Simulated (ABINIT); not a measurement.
**A GW chain in ABINIT: CaS (Oldhamite)**

How does a plane-wave GW calculation on CaS (Oldhamite) run from the first input to the gap?

Method: PBE and many-body steps on it, plane waves, in ABINIT 10.8.3.

The database entry behind the starting cell differs from later determinations by our own check (0.1 to 0.3 % short, probably kX units), so it need not match the best structure at ambient conditions.

## Step 1: The starting structure

Symmetry: Fm-3m, No. 225, cubic system. The conventional cell has a = 5.686 Å, b = 5.686 Å, c = 5.686 Å, α = 90.00°, β = 90.00°, γ = 90.00°. Ca has 6 S at 2.84 Å nearest. Nearest to S lie 6 Ca at 2.84 Å. Farther neighbours and most contacts between anions are not listed.

Structure file:

```cif
data_structure
_symmetry_space_group_name_H-M 'P 1'
_symmetry_Int_Tables_number 1
_cell_length_a 4.0206
_cell_length_b 4.0206
_cell_length_c 4.0206
_cell_angle_alpha 60.000
_cell_angle_beta 60.000
_cell_angle_gamma 60.000
_cell_volume 45.96
loop_
_atom_site_label
_atom_site_type_symbol
_atom_site_fract_x
_atom_site_fract_y
_atom_site_fract_z
_atom_site_occupancy
Ca1 Ca 0.00000 0.00000 0.00000 1
S2 S 0.50000 0.50000 0.50000 1
```

The cell and positions come from the Crystallography Open Database and are kept as given unless a step says otherwise.

## Step 2: Ground state

This step: ABINIT 10.8.3; DFT, PBE, plane waves, norm-conserving pseudopotentials.

The ground-state density comes first.

Contents of run.abi:

```
acell 3*1.0 Angstrom
rprim 
  -0.000000000000 2.843000000000 2.843000000000
  2.843000000000 0.000000000000 2.843000000000
  2.843000000000 2.843000000000 0.000000000000
ntypat 2
znucl 20 16
natom 2
typat 1 2
xred 
  0.000000000000 0.000000000000 0.000000000000
  0.500000000000 0.500000000000 0.500000000000
pp_dirpath "pseudos"
pseudos "Ca.upf, S.upf"
ecut 28
ngkpt 6 6 6
nshiftk 1
shiftk 0 0 0
kptopt 1
chksymbreak 0
nband 13
occopt 1
tolvrs 1e-10
nstep 60
prtwf 0
optforces 0
optstress 0
indata_prefix "in"
outdata_prefix "out"
tmpdata_prefix "tmp"
```

Launch:

```sh
OMP_NUM_THREADS=1 mpirun -n 4 abinit run.abi > log
```

Numbers of over 12 decimals in the logs are rounded to 6 here.

What it wrote:

```text
.Version 10.8.3 of ABINIT. v10.8.2 released Aug 2026.

 Symmetries : space group Fm -3 m (#225); Bravais cF (face-center cubic)
================================================================================
 Values of the parameters that define the memory need of the present run
     intxc =       0    ionmov =       0      iscf =       7    lmnmax =       6
     lnmax =       6     mgfft =      40  mpssoang =       3    mqgrid =    3001
     natom =       2  nloc_mem =       1    nspden =       1   nspinor =       1
    nsppol =       1      nsym =      48    n1xccc =    2501    ntypat =       2
    occopt =       1   xclevel =       2
-    mband =          13        mffmem =           1         mkmem =           4
       mpw =        2210          nfft =       64000          nkpt =          16
================================================================================
  Rough estimation (10% accuracy) of disk space for files :
================================================================================

--------------------------------------------------------------------------------
------------- Echo of variables that govern the present computation ------------
--------------------------------------------------------------------------------
 -outvars: echo values of preprocessed input variables --------
            acell      1.8897261259E+00  1.8897261259E+00  1.8897261259E+00 Bohr

      chksymbreak           0
             ecut      2.80000000E+01 Hartree
-          fftalg         312

              ixc     -101130
              kpt      0.00000000E+00  0.00000000E+00  0.00000000E+00
                       1.66666667E-01  0.00000000E+00  0.00000000E+00
                       3.33333333E-01  0.00000000E+00  0.00000000E+00
                       5.00000000E-01  0.00000000E+00  0.00000000E+00
                       1.66666667E-01  1.66666667E-01  0.00000000E+00
                       3.33333333E-01  1.66666667E-01  0.00000000E+00
                       5.00000000E-01  1.66666667E-01  0.00000000E+00
                      -3.33333333E-01  1.66666667E-01  0.00000000E+00
                      -1.66666667E-01  1.66666667E-01  0.00000000E+00
   [... 5 further rows ...]
                      -3.33333333E-01  3.33333333E-01  1.66666667E-01
                      -3.33333333E-01  5.00000000E-01  1.66666667E-01
         kptrlatt        6    0    0      0    6    0      0    0    6
          kptrlen      4.55871010E+01
P           mkmem           4
            natom           2
            nband          13
            ngfft          40      40      40
             nkpt          16
            nstep          60
             nsym          48
           ntypat           2
              occ      2.000000  2.000000  2.000000  2.000000  2.000000  2.000000
                       2.000000  2.000000  0.000000  0.000000  0.000000  0.000000
                       0.000000
        optforces           0
        optstress           0
            prtwf           0
            rprim     -0.0000000000E+00  2.8430000000E+00  2.8430000000E+00
[...]
spgroup         225

           tolvrs      1.00000000E-10

             xred      0.0000000000E+00  0.0000000000E+00  0.0000000000E+00
[...]
znucl       20.00000   16.00000

================================================================================

 chkinp: Checking input parameters for consistency.

================================================================================
== DATASET  1 ==================================================================
-   mpi_nproc: 4, omp_nthreads: 1 (-1 if OMP is not activated)

--- !DatasetInfo
iteration_state: {dtset: 1, }
dimensions: {natom: 2, nkpt: 16, mband: 13, nsppol: 1, nspinor: 1, nspden: 1, mpw: 2210, }
cutoff_energies: {ecut:  28.0, pawecutdg:  -1.0, }
electrons: {nelect:   1.60000000E+01, charge:   0.00000000E+00, occopt:   1.00000000E+00, tsmear:   1.00000000E-02, }

 Real(R)+Recip(G) space primitive vectors, cartesian coordinates (Bohr,Bohr^-1):
 R(1)=  0.0000000  5.3724914  5.3724914  G(1)= -0.0930667  0.0930667  0.0930667
 R(2)=  5.3724914  0.0000000  5.3724914  G(2)=  0.0930667 -0.0930667  0.0930667
 R(3)=  5.3724914  5.3724914  0.0000000  G(3)=  0.0930667  0.0930667 -0.0930667
 Unit cell volume ucvol=  3.1013957E+02 bohr^3
 Angles (23,13,12)=  6.00000000E+01  6.00000000E+01  6.00000000E+01 degrees

 getcut: wavevector=  0.0000  0.0000  0.0000  ngfft=  40  40  40
         ecut(hartree)=     28.000   => boxcut(ratio)=   2.21017

 getcut : COMMENT -
  Note that boxcut > 2.2 ; recall that boxcut=Gcut(box)/Gcut(sphere) = 2
  is sufficient for exact treatment of convolution.
  Such a large boxcut is a waste : you could raise ecut
  e.g. ecut=   34.193873 Hartrees makes boxcut=2

--- Pseudopotential description ------------------------------------------------
- Ca Generated using ONCVPSP code by D. R. Hamann
- 20.00000  10.00000  171031                  znucl, zion, pspdat
12 -101130 2 -1 1766                          pspcod,pspxc,lmax,lloc,mmax
     nproj     2     2     2
  pspatm : epsatm=   12.33471919
         --- l  ekb(1:nproj) -->
[...]
pspatm: atomic psp has been read  and splines computed

- S Generated using ONCVPSP code by D. R. Hamann
- 16.00000   6.00000  171031                  znucl, zion, pspdat
12 -101130 2 -1 1146                          pspcod,pspxc,lmax,lloc,mmax
     nproj     2     2     2
  pspatm : epsatm=    9.01821529
         --- l  ekb(1:nproj) -->
[...]
2   -3.547662   -0.986524
 pspatm: atomic psp has been read  and splines computed

   3.41646952E+02                                ecore*ucvol(ha*bohr**3)
--------------------------------------------------------------------------------

_setup2: Arith. and geom. avg. npw (full set) are    2194.079    2194.054

================================================================================

--- !BeginCycle
iteration_state: {dtset: 1, }
solver: {iscf: 7, nstep: 60, nline: 4, wfoptalg: 0, }
tolerances: {tolvrs: 1.00E-10, }

     iter   Etot(hartree)      deltaE(h)  residm     vres2
 ETOT  1  -49.876104770772    -4.988E+01 9.347E-02 9.002E+01
 ETOT  2  -49.904708272429    -2.860E-02 3.606E-02 2.251E+01
 ETOT  3  -49.908034044516    -3.326E-03 7.276E-03 6.955E-02
 ETOT  4  -49.908043790037    -9.746E-06 1.370E-03 1.576E-03
 ETOT  5  -49.908044050612    -2.606E-07 8.648E-04 3.287E-04
 ETOT  6  -49.908044083362    -3.275E-08 4.114E-04 7.285E-06
 ETOT  7  -49.908044083939    -5.771E-10 3.239E-04 4.443E-07
 ETOT  8  -49.908044083980    -4.116E-11 3.204E-04 6.224E-10
 ETOT  9  -49.908044083983    -3.162E-12 2.377E-04 1.059E-11

 At SCF step    9       vres2   =  1.06E-11 < tolvrs=  1.00E-10 =>converged.

--- !ResultsGS
iteration_state: {dtset: 1, }
comment   : Summary of ground state results
lattice_vectors:
- [ -0.0000000,   5.3724914,   5.3724914, ]
- [  5.3724914,   0.0000000,   5.3724914, ]
- [  5.3724914,   5.3724914,   0.0000000, ]
lattice_lengths: [   7.59785,    7.59785,    7.59785, ]
lattice_angles: [ 60.000,  60.000,  60.000, ] # degrees, (23, 13, 12)
lattice_volume:   3.1013957E+02
convergence: {deltae: -3.162E-12, res2:  1.059E-11, residm:  2.377E-04, diffor:  0.000E+00, }
etotal    :  -4.99080441E+01
entropy   :   0.00000000E+00
fermie    :   1.54929128E-01
cartesian_stress_tensor: null
pressure_GPa: null
xred      :
- [  0.0000E+00,   0.0000E+00,   0.0000E+00, Ca]
- [  5.0000E-01,   5.0000E-01,   5.0000E-01,  S]
cartesian_forces: null
force_length_stats: {min: null, max: null, mean: null, }

 Integrated electronic density in atomic spheres:
 ------------------------------------------------
 Atom  Sphere_radius  Integrated_density
    1        2.00000          7.57634939
    2        2.00000          3.91798012
================================================================================

 ----iterations are completed or convergence reached----

 Mean square residual over all n,k,spin=   26.367E-07; max=  23.774E-05
 reduced coordinates (array xred) for    2 atoms
       0.000000000000      0.000000000000      0.000000000000
       0.500000000000      0.500000000000      0.500000000000
 rms dE/dt=  0.0000E+00; max dE/dt=  0.0000E+00; dE/dt below (all hartree)
    1       0.000000000000      0.000000000000      0.000000000000
    2       0.000000000000      0.000000000000      0.000000000000

 cartesian coordinates (angstrom) at end:
    1      0.000000     0.000000     0.000000
    2      2.843000     2.843000     2.843000
 length scales=  1.889726125908  1.889726125908  1.889726125908 bohr
              =  1.000000000000  1.000000000000  1.000000000000 angstroms
 prteigrs : about to open file out_EIG
 Fermi (or HOMO) energy (hartree) =   0.15493   Average Vxc (hartree)=  -0.34626
 Eigenvalues (hartree) for nkpt=  16  k points:
 kpt#   1, nband= 13, wtk=  0.00463, kpt=  0.0000  0.0000  0.0000 (reduced coord)
  -1.28617   -0.58697   -0.58697   -0.58697   -0.26163    0.15493    0.15493    0.15493
   0.30791    0.30791    0.30793    0.30865    0.32966
 prteigrs : prtvol=0 or 1, do not print more k-points.

--- !EnergyTerms
iteration_state     : {dtset: 1, }
comment             : Components of total free energy in Hartree
kinetic             :  1.72031933490150E+01
hartree             :  9.41871708399366E+00
xc                  : -1.05869088750642E+01
Ewald energy        : -3.51005304371926E+01
psp_core            :  1.10159098579617E+00
local_psp           : -3.67428854818481E+01
non_local_psp       :  4.79877929131690E+00
total_energy        : -4.99080440839831E+01
total_energy_eV     : -1.35806706435071E+03
band_energy         : -5.98095942097923E+00

== END DATASET(S) ==============================================================
================================================================================

 -outvars: echo values of variables after computation  --------
           etotal     -4.9908044084E+01
            nband          13
             nkpt          16
          spgroup         225
 [... the other variables as echoed above ...]

 Calculation completed.
```

The job ended after 9.6 s (4 MPI ranks of Intel Xeon Platinum 8259CL at 2.50GHz (Skylake/Cascade Lake), shared host; peak memory 0.32 GiB; 38 s of CPU time).

Numbers from this step:

* total energy: -1358.0671 eV
* gap: 2.353 eV
* k of the valence top: 0, 0, 0
* k of the conduction bottom: 0.5, 0.5, 0
* least direct gap: 3.162 eV

The gap is indirect, with the least direct gap 0.81 eV higher.

(Part 1 of 3 ends here.)

[Paths, hosts, dates, memory and timing lines, banners, echoed tables and standing remarks are left out of the program output.]

[Logs are printed without paths, hosts, clocks, repeated set-up lines and the standing remarks that a program may print on its own settings, such as how far it seeks lower states.]

[Runs of the session that timed out or met a known fault of the program may be left out.]

[Hosts, paths, dates, database ids (printed as entryN), source tags and the programs' standing remarks are cut or masked in the printed files.]

[G0W0 gaps are taken among the corrected bands and points alone; a level outside them can change the order at an edge.]

[Where the unnamed code stands beside ABINIT at settings called matched, ABINIT's density can come from a denser mesh and the files from another edition; pairs whose starting gaps differed by over 0.03 eV were left out, so agreement reads better than it is.]
